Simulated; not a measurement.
# The (001) face of As (6-atom slab): surface electronic structure, part 2 of 3

Wanted: the bands by layer, the work function or ionisation potential, and valence spectra of the (001) face of As (6-atom slab).

DFT, PBE, plane-wave PAW, default files, scalar-relativistic.

So far, work function, upper face (eV): step 3 (relaxation) 4.30.

**4. Bands by layer**

The main run: bands along the zone's path, each state's share in the top and middle regions, the DOS and the planar potential.

Contents of input.yaml:

```yaml
crystal:
  lattice:
    - [3.7615937974, 0.0, 0.0]
    - [-1.8807968987, 3.2576357872, 0.0]
    - [0.0, 0.0, 24.279130059]
  atoms:
    - { symbol: As, position: [0.6666666667, 0.3333333333, 0.6799187787] }
    - { symbol: As, position: [0.0, 0.0, 0.6253791749] }
    - { symbol: As, position: [0.3333333333, 0.6666666667, 0.525762992] }
    - { symbol: As, position: [0.6666666667, 0.3333333333, 0.474237008] }
    - { symbol: As, position: [0.0, 0.0, 0.3746208251] }
    - { symbol: As, position: [0.3333333333, 0.6666666667, 0.3200812213] }
kpoints:
  mp_grid: { grid: [12, 12, 1] }
scf:
  occupations: { method: fermi_dirac, width: 0.05 }
  n_extra_bands: 10
hamiltonian:
  xc: pbe
  pseudopotentials: { kind: paw }
output:
  forces: true
  write_potential: true
  volumetric_format: []
  efg: { contact_densities: true }
  dos:
    projected: true
    de: 0.05
    e_range: [-30, 12]
    method: { smearing: { sigma: 0.15, scheme: gaussian } }
  eigenstates:
    kpoints:
      - [0.33333333, 0.33333333, 0.0]
      - [0.31666667, 0.31666667, 0.0]
      - [0.3, 0.3, 0.0]
      - [0.28333333, 0.28333333, 0.0]
      - [0.26666667, 0.26666667, 0.0]
      - [0.25, 0.25, 0.0]
      # [... 40 more points ...]
      - [0.36666667, 0.26666667, 0.0]
      - [0.35, 0.3, 0.0]
    e_range: [-8.0, 4.0]
    unfold:
      supercell_matrix: [[1, 0, 0], [0, 1, 0], [0, 0, 1]]
      layers:
        axis: 3
        edges: [0.155331, 0.424429, 0.424529, 0.575471, 0.575571, 0.844668]
```

Started as:

```console
dft run input.yaml --threads 4 --pin off --max-ram 8192MiB --backend cpu --events-out ev --progress --plain --runs-dir out
```

Numbers of over 12 decimals in the logs are rounded to 6 here.

Log:

```text
[...]
Crystal: 6 atoms, lattice volume = 297.514 Å³
Basis set: ecut = 420 eV, 5841 PW (Γ), exchange–correlation on 54×54×360 points (8 copies of the dense FFT grid, shifted against one another)
Bands: 55, of which v1, the nominal top of the filled ones, is band 45 counted from 1 (44 counted from 0)
Symmetry: 12 space group operations
[...]
k-points: 19 of 144
[...]
SCF iter   1: F=—  HF=-29136.707324 eV  |F-HF|=—  |Δ(HF+E_count)|=         —  Δρ=1.27e-3  dr2=1.41e-2  ethr=1.77e-3  ⟨swp⟩=7.3  Hψ=4146  notcnv=0  defer=9
[...]
SCF iter   6: F=-29136.706583 eV  HF=-29136.706583 eV  |F-HF|=2.80e-8  |Δ(HF+E_count)|=   2.05e-6  Δρ=4.04e-6  dr2=7.34e-8  ethr=1.11e-10  ⟨swp⟩=14.7  Hψ=7665  notcnv=0
SCF 1 converged in 6 iterations: F = -29136.706583 eV  dr2 = 7.34e-8
[...]
WARN: The input density's exchange-correlation potential varies sharply where the density is thin. Do not read a vacuum level from v_tot or v_xc, or from such a field of the output density. On a cell that repeats whose density bears no net charge and no dipole along the vacuum's axis use v_es (v_loc + v_h of the components); under efield.dipole_correction with no amplitude use v_es + v_field, which holds any external [...]
SCF converged after 6 iterations
Free energy (F): -29136.706583 eV
[...]
Internal energy: -29136.696662 eV  (E = F + TS)
E sigma→0 (E₀):  -29136.701623 eV
Entropy (-TS):   -0.009921 eV (-1.653 meV/atom)
Fermi energy:    2.289025 eV
[...]
--- Forces (eV/Å), atoms counted from 1 ---
  atom   1  As    -0.00000000     0.00000000     0.00156761
  atom   2  As    -0.00000000    -0.00000000    -0.00113384
  atom   3  As    -0.00000000     0.00000000     0.55193601
  atom   4  As    -0.00000000    -0.00000000    -0.55193601
  atom   5  As     0.00000000     0.00000000     0.00113384
  atom   6  As     0.00000000    -0.00000000    -0.00156761
  max |Σ_I F_I| component: 1.26e-16 eV/Å
[...]
atom   1  As V_zz =   -10.221056   η = 0.0000   by run symmetry: allowed
            electrostatic potential = -4506.668349 V   contact ρ = 235521.461148 e/Å³
  atom   2  As V_zz =    -7.185106   η = 0.0000   by run symmetry: allowed
            electrostatic potential = -4506.524003 V   contact ρ = 235523.162378 e/Å³
  atom   3  As V_zz =    -6.420966   η = 0.0000   by run symmetry: allowed
            electrostatic potential = -4506.495521 V   contact ρ = 235522.679610 e/Å³
  atom   4  As V_zz =    -6.420966   η = 0.0000   by run symmetry: allowed
            electrostatic potential = -4506.495521 V   contact ρ = 235522.679610 e/Å³
  atom   5  As V_zz =    -7.185106   η = 0.0000   by run symmetry: allowed
            electrostatic potential = -4506.524003 V   contact ρ = 235523.162378 e/Å³
  atom   6  As V_zz =   -10.221056   η = 0.0000   by run symmetry: allowed
            electrostatic potential = -4506.668349 V   contact ρ = 235521.461148 e/Å³
--- Band table (eV; the first three rows and the last of 19) ---
  k-point 0: bands = [... 41 lower, 0.6776, 0.6776, 0.9941, 1.9862, 2.0241, 3.5315, 3.5315, 3.6983, ... 6 higher]
  k-point 1: bands = [... 41 lower, 0.4804, 0.5571, 1.4749, 2.4038, 2.6371, 3.2384, 3.6117, 3.7248, ... 6 higher]
  k-point 2: bands = [... 41 lower, 0.2397, 0.3740, 1.2818, 1.9041, 2.8191, 3.6970, 4.0009, 4.1059, ... 6 higher]
  k-point 18: bands = [... 41 lower, -1.2270, -0.4344, -0.3467, -0.3467, 3.5488, 3.5488, 3.7931, 5.2440, ... 6 higher]
```

Wall time 6.5 s (4 threads of INTEL XEON PLATINUM 8581C at 2.10GHz (Emerald Rapids), shared host); peak memory 1 GiB.

This step gave:

```yaml
share_of_occupied_states_in_no_projected_shell: 0.0074 of the occupied states in the window
dos_at_the_fermi_level: 1.105 states/eV/cell
```

A(k,E), total over k along the path and E. Zero: Fermi level.

Values in eV⁻¹, 12 rows by 16 columns, each cell a mean:
```
1.18 1.38 2.25 2.49 2.88 3.64 2.83 3.38 3.04 2.85 1.89 1.72 1.77 2.03 1.98 1.29
2.35 2.36 2.48 2.61 3.07 3.04 4.44 3.74 3.46 2.00 2.35 2.70 2.37 2.20 2.24 2.34
0.77 0.82 0.68 0.97 1.31 2.36 1.39 1.85 1.36 1.46 1.05 0.97 1.41 1.84 1.09 0.76
0.12 0.13 0.17 0.41 1.22 1.45 2.05 1.74 1.29 0.74 0.95 1.02 0.94 0.31 0.15 0.12
0.13 0.22 0.91 1.69 1.21 1.20 2.18 1.63 1.29 1.26 1.11 0.98 0.81 0.66 0.20 0.13
0.75 1.42 2.05 1.33 1.70 3.88 5.56 4.77 3.06 2.52 1.45 0.85 0.77 1.36 1.73 0.76
3.11 2.71 1.33 1.64 3.06 2.48 0.84 1.86 2.41 2.53 3.12 2.90 2.55 1.64 2.02 3.08
2.29 1.25 1.65 2.54 1.75 0.80 0.15 0.30 1.48 1.39 1.90 2.82 3.35 3.20 2.17 2.41
0.58 1.91 2.46 1.58 0.90 0.12 0.08 0.09 0.46 1.26 1.11 1.18 1.29 1.82 1.81 0.49
2.55 2.14 1.30 0.72 0.14 0.07 0.07 0.07 0.09 0.53 1.01 1.02 1.03 1.07 1.66 2.52
0.42 0.20 0.12 0.08 0.09 0.20 0.40 0.30 0.12 0.08 0.14 0.15 0.11 0.13 0.24 0.43
0.07 0.06 0.05 0.05 0.66 0.85 0.65 0.76 0.88 0.23 0.04 0.05 0.05 0.05 0.06 0.07
```
Columns: k along the path (Å⁻¹) from 0 to 2.63; rows upwards: E (eV) from -7.7 to 2.86.

A(k,E), top over k along the path and E. Zero: Fermi level.

Ten even steps from '_' (0.01 eV⁻¹) to '@' (2.72 eV⁻¹), each cell a mean:
```
::::..::--::::--====--::::::----====::::::::::::----------::
__..::::--====::::==++++==++++==------::::......::..::..____
..::--::::::----------==**==--++--::..::--::......::--::::..
==--::::--::--==++==----------::::::..::::--====--::::::--==
________________..::--..__..::..........____......::....____
__________________..::::..::--....................__________
________________......::==--......______......______________
____________..::::::::........::..::..______________________
________....::::____..::--::......................__________
______..::::::....::==%%@@%%++--::::::..____..........______
....::::--..____::++++==--==++==++--::::::..____..::::--::..
++--==--..____::==----..__..----::--====------::......::--++
::==::....::--++--::..______..::::::::--++++++====--------::
==::::....::--..::..__________..::....::::--======--::..::==
__......====::::..______________..::..____......::------..__
____::----::....__________________..::::::::::::::::::..____
..::--::......______________________________________..--::..
==--....______________________________..................--==
____________________________________________________________
____________________________________________________________
____________________..........______________________________
________________..______________..__________________________
```
Columns: k along the path (Å⁻¹) from 0 to 2.63; rows upwards: E (eV) from -7.7 to 2.86.

A(k,E), middle over k along the path and E. Zero: Fermi level.

Values in eV⁻¹, 12 rows by 16 columns, each cell a mean:
```
0.27 0.26 0.44 0.72 0.90 1.19 0.94 1.09 0.75 0.84 0.58 0.45 0.44 0.49 0.46 0.31
0.82 0.87 0.89 0.80 0.84 0.96 1.52 1.27 1.31 0.81 0.96 1.04 0.89 0.69 0.71 0.81
0.22 0.24 0.21 0.31 0.48 0.83 0.60 0.70 0.41 0.42 0.28 0.28 0.46 0.67 0.38 0.23
0.04 0.04 0.06 0.17 0.54 0.51 0.39 0.46 0.41 0.21 0.31 0.34 0.31 0.11 0.05 0.04
0.04 0.07 0.31 0.57 0.33 0.34 0.55 0.46 0.44 0.36 0.31 0.31 0.26 0.25 0.07 0.04
0.21 0.41 0.67 0.44 0.41 0.95 1.94 1.38 0.69 0.75 0.36 0.20 0.22 0.42 0.60 0.21
0.92 0.98 0.46 0.39 0.95 1.02 0.44 0.87 0.95 0.89 0.90 0.65 0.52 0.31 0.46 0.87
0.79 0.23 0.32 0.80 0.61 0.41 0.06 0.16 0.56 0.45 0.92 1.32 1.40 1.12 0.72 0.87
0.17 0.48 0.75 0.57 0.46 0.05 0.03 0.04 0.24 0.42 0.17 0.21 0.31 0.58 0.58 0.14
0.86 0.99 0.71 0.38 0.06 0.03 0.03 0.03 0.04 0.28 0.51 0.51 0.52 0.55 0.72 0.85
0.26 0.10 0.05 0.03 0.04 0.09 0.18 0.13 0.05 0.03 0.06 0.07 0.05 0.06 0.12 0.27
0.03 0.02 0.02 0.02 0.30 0.38 0.29 0.34 0.40 0.10 0.02 0.02 0.02 0.02 0.02 0.03
```
Columns: k along the path (Å⁻¹) from 0 to 2.63; rows upwards: E (eV) from -7.7 to 2.86.

Peaks of A(k,E) at the labelled points: for each region the eleven nearest the zero at most, each over 6 % of that point's highest, and the highest may be left out; weight and spread sum the levels within three half widths or 0.3 eV, so near peaks share levels. Peaks of the spectral function, the first 40 of 66 rows:

| point | weight on | E (eV) | A (1/eV) | weight near the peak | rms spread of levels (eV) |
| --- | --- | --- | --- | --- | --- |
| K | total | -5.88 | 2.674 | 3 | 0.194 |
| K | total | -5.48 | 4.555 | 3 | 0.194 |
| K | total | -3.56 | 6.248 | 3 | 0.035 |
| K | total | -2.66 | 6.137 | 3 | 0.041 |
| K | total | 1.28 | 4.888 | 3 | 0.115 |
| K | top | -5.48 | 1.929 | 0.954 | 0.101 |
| K | top | -3.56 | 1.981 | 0.95 | 0.037 |
| K | top | -2.66 | 2.236 | 1.103 | 0.042 |
| K | top | 1.26 | 1.779 | 0.992 | 0.103 |
| K | middle | -5.88 | 1.929 | 1.091 | 0.163 |
| K | middle | -5.5 | 0.703 | 1.091 | 0.163 |
| K | middle | -3.58 | 2.321 | 1.098 | 0.027 |
| K | middle | -2.66 | 1.663 | 0.792 | 0.036 |
| K | middle | 1.28 | 1.352 | 1.015 | 0.122 |
| K | middle | 1.48 | 1.461 | 1.015 | 0.122 |
| Γ | total | -6.9 | 2.136 | 1 | 0 |
| Γ | total | -2.04 | 6.19 | 7 | 0.241 |
| Γ | total | -1.62 | 9.482 | 7 | 0.241 |
| Γ | total | -0.28 | 4.474 | 2 | 0.019 |
| Γ | total | 1.26 | 5.845 | 3 | 0.079 |
| Γ | total | 1.86 | 6.031 | 3 | 0.079 |
| Γ | total | 2.4 | 4.832 | 2 | 0 |
| Γ | top | -6.9 | 0.596 | 0.278 | 0 |
| Γ | top | -2.2 | 0.985 | 0.361 | 0.069 |
| Γ | top | -1.62 | 4.272 | 2.285 | 0.129 |
| Γ | top | -0.28 | 1.9 | 0.863 | 0.019 |
| Γ | top | 1.28 | 1.419 | 0.97 | 0.199 |
| Γ | top | 1.88 | 2.544 | 1.244 | 0.069 |
| Γ | top | 2.4 | 1.502 | 0.599 | 0 |
| Γ | middle | -6.9 | 0.944 | 0.443 | 0 |
| Γ | middle | -2.04 | 4.402 | 2.39 | 0.119 |
| Γ | middle | -1.3 | 1.147 | 0.533 | 0.133 |
| Γ | middle | -0.28 | 0.67 | 0.273 | 0.017 |
| Γ | middle | 1.26 | 3.024 | 1.602 | 0.076 |
| Γ | middle | 1.7 | 1.522 | 0.974 | 0.169 |
| Γ | middle | 2.4 | 1.818 | 0.802 | 0 |
| M | total | -3.66 | 5.454 | 4 | 0.209 |
| M | total | -3.26 | 3.61 | 4 | 0.263 |
| M | total | -3.06 | 3.363 | 2 | 0.118 |
| M | total | -2.58 | 2.612 | 1 | 0 |

The DOS has structure finer than the step of the table below, so its rows give means over 1 eV, whole bins alone (the curve runs from -16.6 to 3.48 eV). Peaks (eV: height): total -9.3: 3.80, -4.6: 4.40, -3.2: 5.96, -2.1: 4.72, 1.1: 6.66, 1.5: 6.02, 3.1: 6.90; As 4p -4.6: 4.09, -3.2: 5.60, -2.1: 4.23, 1.1: 5.69, 1.5: 5.12, 2.1: 4.39, 3.1: 5.97; As 4s -13.7: 1.79, -13.2: 1.89, -12.5: 2.47, -12.1: 3.10, -9.9: 2.57, -9.3: 2.91, -8.5: 1.29.

Table of DOS by E, zero at the Fermi level; means over each step; values in states/eV/cell:

| E (eV) | total | As 4p | As 4s |
| --- | --- | --- | --- |
| -16 | 0 | 0 | 0 |
| -15 | 0.171 | 0.0174 | 0.153 |
| -14 | 1.40 | 0.241 | 1.15 |
| -13 | 2.21 | 0.438 | 1.77 |
| -12 | 2.10 | 0.375 | 1.72 |
| -11 | 0.928 | 0.211 | 0.714 |
| -10 | 2.32 | 0.485 | 1.82 |
| -9 | 1.91 | 0.406 | 1.50 |
| -8 | 0.736 | 0.148 | 0.586 |
| -7 | 0.238 | 0.0373 | 0.200 |
| -6 | 0.896 | 0.846 | 0.0438 |
| -5 | 2.75 | 2.60 | 0.127 |
| -4 | 3.84 | 3.60 | 0.206 |
| -3 | 4.99 | 4.65 | 0.284 |
| -2 | 3.59 | 3.23 | 0.310 |
| -1 | 1.60 | 1.34 | 0.231 |
| 0 | 0.914 | 0.724 | 0.151 |
| 1 | 4.10 | 3.47 | 0.369 |
| 2 | 4.60 | 3.91 | 0.257 |

Sums over each group's atoms; a table of it gives point samples, which can step over narrow peaks. Table of DOS of the group by E, zero at the Fermi level; 7 of 10 lines; values in states/eV:

| E (eV) | other layers: As 4p | layer 1: As 4p | layer 3: As 4p | middle: As 4p | layer 2: As 4p | other layers: As 4s | layer 1: As 4s |
| --- | --- | --- | --- | --- | --- | --- | --- |
| -16 | 0 | 0 | 0 | 0 | 0 | 0 | 0 |
| -15 | 4.2e-4 | 3.0e-4 | 6.5e-4 | 6.5e-4 | 1.1e-4 | 0.00366 | 0.00137 |
| -14 | 0.0675 | 0.0306 | 0.0489 | 0.0489 | 0.0369 | 0.401 | 0.192 |
| -13 | 0.124 | 0.0585 | 0.0681 | 0.0681 | 0.0654 | 0.517 | 0.253 |
| -12 | 0.162 | 0.0850 | 0.0734 | 0.0734 | 0.0775 | 0.798 | 0.368 |
| -11 | 0.0349 | 0.00812 | 0.0429 | 0.0429 | 0.0268 | 0.125 | 0.0916 |
| -10 | 0.225 | 0.102 | 0.0895 | 0.0895 | 0.123 | 0.893 | 0.468 |
| -9 | 0.0887 | 0.0337 | 0.0415 | 0.0415 | 0.0551 | 0.404 | 0.213 |
| -8 | 0.0352 | 0.0181 | 0.0201 | 0.0201 | 0.0171 | 0.154 | 0.0741 |
| -7 | 0.0150 | 0.0137 | 0.00972 | 0.00972 | 0.00134 | 0.0675 | 0.0305 |
| -6 | 0.0255 | 0.00801 | 0.0807 | 0.0807 | 0.0175 | 4.5e-4 | 3.5e-4 |
| -5 | 0.374 | 0.153 | 0.220 | 0.220 | 0.221 | 0.0176 | 0.00935 |
| -4 | 1.06 | 0.490 | 0.704 | 0.704 | 0.566 | 0.0519 | 0.0285 |
| -3 | 1.61 | 0.896 | 0.636 | 0.636 | 0.712 | 0.0783 | 0.0558 |
| -2 | 1.32 | 0.729 | 0.477 | 0.477 | 0.592 | 0.119 | 0.0711 |
| -1 | 0.491 | 0.304 | 0.254 | 0.254 | 0.187 | 0.0788 | 0.0236 |
| 0 | 0.249 | 0.198 | 0.154 | 0.154 | 0.0508 | 0.0526 | 0.00673 |
| 1 | 1.68 | 0.889 | 0.705 | 0.705 | 0.791 | 0.145 | 0.0605 |
| 2 | 1.41 | 0.703 | 0.731 | 0.731 | 0.704 | 0.0929 | 0.0492 |
| 3 | 2.47 | 1.26 | 0.371 | 0.371 | 1.21 | 0.0898 | 0.0457 |

This run's widths, added to any smearing of the DOS itself: Gaussian 0.15 eV, Lorentzian 0.1 eV plus 0.08 an eV of depth. The intensity by binding energy, zero at the Fermi level; values in % of the maximum within 13 eV:

| binding energy (eV) | 21.2 eV | 60 eV | 100 eV | 1486.7 eV | 5950 eV |
| --- | --- | --- | --- | --- | --- |
| -1.0 | 1.38 | 1.97 | 1.99 | 1.81 | 1.93 |
| -0.5 | 2.04 | 2.78 | 2.80 | 2.58 | 2.69 |
| 0.0 | 9.82 | 12.6 | 12.7 | 11.9 | 12.1 |
| 0.5 | 17.9 | 22.4 | 22.6 | 21.2 | 21.2 |
| 1.0 | 34.5 | 42.0 | 42.3 | 40.1 | 39.5 |
| 1.5 | 46.0 | 52.8 | 52.9 | 50.6 | 47.8 |
| 2.0 | 76.6 | 83.2 | 83.0 | 80.4 | 72.7 |
| 2.5 | 75.9 | 79.5 | 79.5 | 78.1 | 69.2 |
| 3.0 | 95.3 | 96.0 | 95.8 | 95.3 | 82.0 |
| 3.5 | 94.1 | 94.8 | 94.9 | 94.9 | 82.3 |
| 4.0 | 73.9 | 72.8 | 73.2 | 74.2 | 63.8 |
| 4.5 | 63.2 | 63.8 | 63.8 | 63.7 | 55.2 |
| 5.0 | 45.9 | 45.8 | 46.2 | 46.7 | 40.7 |
| 5.5 | 42.3 | 42.0 | 42.8 | 44.0 | 39.0 |
| 6.0 | 17.4 | 20.2 | 20.6 | 20.3 | 19.8 |
| 6.5 | 6.60 | 13.1 | 13.5 | 11.6 | 14.4 |
| 7.0 | 4.51 | 18.0 | 18.6 | 14.6 | 21.5 |
| 7.5 | 4.11 | 24.3 | 25.1 | 18.9 | 29.5 |
| 8.0 | 4.94 | 36.3 | 37.3 | 27.3 | 43.5 |
| 8.5 | 6.32 | 52.8 | 54.0 | 39.1 | 62.8 |
| 9.0 | 7.99 | 67.6 | 69.4 | 50.6 | 81.5 |
| 9.5 | 9.43 | 81.7 | 84.1 | 61.5 | 99.4 |
| 10.0 | 9.03 | 81.2 | 83.6 | 61.0 | 98.7 |
| 10.5 | 7.38 | 68.7 | 70.8 | 52.0 | 84.0 |
| 11.0 | 4.43 | 52.8 | 54.5 | 40.2 | 65.1 |
| 11.5 | - | 55.2 | 56.8 | 41.4 | 67.4 |
| 12.0 | - | 72.8 | 74.9 | 54.4 | 89.0 |
| 12.5 | - | 78.2 | 80.8 | 59.0 | 96.5 |
| 13.0 | - | 71.6 | 74.0 | 54.2 | 88.7 |
| 13.5 | - | 61.8 | 63.9 | 46.9 | 76.7 |
| 14.0 | - | 47.3 | 49.0 | 36.1 | 59.3 |
| 14.5 | - | 30.4 | 31.7 | 23.5 | 38.7 |
| 15.0 | - | 17.6 | 18.4 | 13.7 | 22.5 |
| 15.5 | - | 10.5 | 10.9 | 8.09 | 13.3 |
| 16.0 | - | 6.92 | 7.19 | 5.34 | 8.70 |
| 16.5 | - | 5.00 | 5.18 | 3.85 | 6.24 |

Maxima picked by a test of local sharpness, so broad peaks and shoulders can be missing; peaks within 0.45 eV of a curve's cut are left out. Valence peaks, by row:

| photon energy (eV) | binding energy (eV) | height (% of the maximum within 13 eV) | main shell | its share (%) |
| --- | --- | --- | --- | --- |
| 21.2 | 5.35 | 44.55 | As 4p | 99.97 |
| 21.2 | 3.25 | 100 | As 4p | 99.97 |
| 21.2 | 2.15 | 79.19 | As 4p | 99.95 |
| 21.2 | 0.1 | 12.61 | As 4p | 99.91 |
| 60 | 12.4 | 78.59 | As 4s | 91.37 |
| 60 | 9.8 | 82.25 | As 4s | 90.19 |
| 60 | 5.35 | 43.92 | As 4p | 83.27 |
| 60 | 3.25 | 100 | As 4p | 85.94 |
| 60 | 2.15 | 85.57 | As 4p | 80.45 |
| 60 | 0.1 | 16.15 | As 4p | 67.65 |
| 100 | 12.4 | 81.1 | As 4s | 91.65 |
| 100 | 9.8 | 84.64 | As 4s | 90.44 |
| 100 | 5.35 | 44.61 | As 4p | 82.93 |
| 100 | 3.25 | 100 | As 4p | 85.44 |
| 100 | 2.15 | 85.4 | As 4p | 79.81 |
| 100 | 0.1 | 16.32 | As 4p | 66.37 |
| 1487 | 12.4 | 59.16 | As 4s | 87.85 |
| 1487 | 9.8 | 61.81 | As 4s | 85.98 |
| 1487 | 5.35 | 45.78 | As 4p | 88.33 |
| 1487 | 3.25 | 100 | As 4p | 89.81 |
| 1487 | 2.15 | 82.87 | As 4p | 85.6 |
| 1487 | 0.1 | 15.3 | As 4p | 74.04 |
| 5950 | 12.4 | 96.84 | As 4s | 94.37 |
| 5950 | 9.8 | 100 | As 4s | 93.42 |
| 5950 | 5.4 | 40.18 | As 4p | 76.14 |
| 5950 | 3.25 | 86.01 | As 4p | 79.17 |
| 5950 | 2.15 | 74.72 | As 4p | 71.93 |
| 5950 | 0.1 | 15.58 | As 4p | 55.1 |

From the Fermi level. Planar mean, electrostatic potential against z:

z (Å), planar mean, electrostatic potential (eV) and a bar from the least value:
```
        0       4.30 ##############################
        1       4.30 ##############################
        2       4.30 ##############################
        3       4.30 ##############################
        4       4.29 ##############################
        5       4.27 ##############################
        6       3.99 #############################
        7      -0.34 #################
        8      -3.41 ########
        9      -2.64 ###########
       10       0.47 ###################
       11      -2.29 ############
       12      -6.43 
       13      -2.44 ###########
       14       1.62 #######################
       15      -2.20 ############
       16      -5.71 ##
       17      -2.13 ############
       18       3.64 ############################
       19       4.25 ##############################
       20       4.29 ##############################
       21       4.30 ##############################
       22       4.30 ##############################
       23       4.30 ##############################
       24       4.30 ##############################
```

(Continued in part 3 of 3.)

[Logs are printed without paths, hosts, clocks, repeated set-up lines and the standing remarks that a program may print on its own settings, such as how far it seeks lower states.]

[Hosts, paths, dates, database ids (printed as entryN), source tags and the programs' standing remarks are cut or masked in the printed files.]

[Maps of the electrostatic potential energy from the program leave out the sawtooth potential of an applied field or a dipole correction, so their vacuum need not be flat; work functions include it.]
